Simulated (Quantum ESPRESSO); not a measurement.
Records of electronic-structure calculations.

```
! title: Optical response of SnS2 (Berndtite-2T)
! method: DFT, PBE, plane waves with norm-conserving potentials (PseudoDojo), scalar-relativistic, independent-particle optical response without local fields and without the non-local commutator (and 2 further levels or steps)
! program: Quantum ESPRESSO 7.5
! settings of one run: response mesh 10×10×6, line width 0.2 eV, cutoff 70 Ry
! cost: 4 runs, 7.7 min in all on 4 MPI ranks of Arm Neoverse V1, shared host (the runs of this entry)
! notes: The database entry behind the starting cell differs from later determinations by our own check (c about 0.5 % short). The mesh misses the corner K of the hexagonal zone, so gaps read from it can be too wide where band edges lie there. Excitons and phonon-assisted transitions are missing, and so are local fields; PBE gaps are as a rule too small, which pulls the onset down and ε∞ up. Spin-orbit coupling is left out although heavy atoms are present. epsilon.x leaves out the commutator of the non-local potential, so its intensities are off, as a rule too high.
! electronic dielectric constant ε∞, mean over x, y and z (by symmetry where fewer were run) (independent particles): 8.89
! main peak of Im epsilon, first axis: 4.92 eV
CELL_PARAMETERS angstrom
3.63900 0.00000 0.00000
-1.81950 3.15147 0.00000
0.00000 0.00000 5.86800
ATOMIC_POSITIONS crystal
Sn 0.00000 0.00000 0.00000
S 0.66667 0.33333 0.75000
S 0.33333 0.66667 0.25000
```

[Machine, clock, banner and «Message from routine» lines are left out of the logs.]

[Logs are printed without paths, hosts, clocks, repeated set-up lines and the standing remarks that a program may print on its own settings, such as how far it seeks lower states.]

[Hosts, paths, dates, database ids (printed as entryN), source tags and the programs' standing remarks are cut or masked in the printed files.]
